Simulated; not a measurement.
# ZrOs (Pm-3m): vibrational entropy S against temperature, fitted and tested on a withheld row

System: ZrOs (Pm-3m), 1 Zr and 1 Os in the cell. Cell as run: a = 3.247, b = 3.247, c = 3.247 Å, angles 90.0, 90.0, 90.0°, 2 atoms. From the study “ZrOs (Pm-3m): phonons and vibrational spectra”.

Method: DFT PBEsol, scalar-relativistic, plane waves, PAW; PAW set soft_1. Settings shared by all rows: cutoff 420 eV, 16×16×16 k-mesh, 4×4×4 q-mesh, Methfessel-Paxton occupations, smearing width 0.2 eV, PAW set soft 1. Spin-orbit coupling is left out, which can matter for the heavy elements here. These are harmonic frequencies at zero temperature: anharmonic shifts, linewidths and thermal expansion are left out.

Harmonic thermodynamic functions per atom, from the density of states. Interpolated from a 4×4×4 q mesh.

The table, with one value held back:

```csv
temperature (K),vibrational entropy S (J/mol-atom/K)
0,0.00
50,2.37
100,10.03
200,23.45
300,32.72
400,?
500,45.02
600,49.48
700,53.28
800,56.58
900,59.50
1000,62.11
```

Q: Fit the rows given and predict the vibrational entropy S at temperature = 400 K.

**Law.** At high temperature the harmonic entropy is S = 3R [ln(T/θ₀) + 1] + b/T², with kθ₀ the geometric mean of ħω, so S − 3R ln T is a straight line in 1/T² (3R = 24.943 J/(mol K), T in K). Only rows from 300 K up are used. In symbols, S − 3R ln T = c0 + c1 (10⁴/T²), with vibrational entropy S in J/mol-atom/K.

**Fit.** Least squares on 7 rows: the means are 0.0338953 for 10⁴/T² and -110.04 for S − 3R ln T; the sums about the means are Sxx = 0.00758787 and Sxy = 0.0480988. So c1 = Sxy/Sxx = 6.3389 and c0 = -110.04 − c1 × 0.0338953 = -110.254.

```csv
temperature (K),10⁴/T²,S − 3R ln T,computed,fit,computed − fit
300,0.11111,-109.5517,32.72,32.722,-0.002
500,0.04,-109.9935,45.02,45.013,0.007
600,0.027778,-110.0812,49.48,49.483,-0.003
700,0.020408,-110.1262,53.28,53.282,-0.002
800,0.015625,-110.1569,56.58,56.582,-0.002
900,0.012346,-110.1749,59.50,59.499,0.001
1000,0.01,-110.1929,62.11,62.112,-0.002
```

The intercept is 3R (1 − ln θ₀), so θ₀ = exp(1 − c0/3R) = 226 K, or 157 cm⁻¹.

**Prediction.** At temperature = 400 K, 10⁴/T² = 0.0625, the fit gives S − 3R ln T = -109.8578, so the law predicts 39.590 J/mol-atom/K. The computed value is 39.59 J/mol-atom/K, within one unit of its last digit of the prediction. The row lies between fitted rows, so this is an interpolation.

Measured cost: 16 min on 4 threads of Arm Neoverse N1, shared host (DFPT phonons, PBEsol, ZrOs, 2 atoms, k-mesh 16×16×16, cutoff 420 eV, q-mesh 4×4×4).

[Logs are printed without paths, hosts, clocks, repeated set-up lines and the standing remarks that a program may print on its own settings, such as how far it seeks lower states.]

[Hosts, paths, dates, database ids (printed as entryN), source tags and the programs' standing remarks are cut or masked in the printed files.]
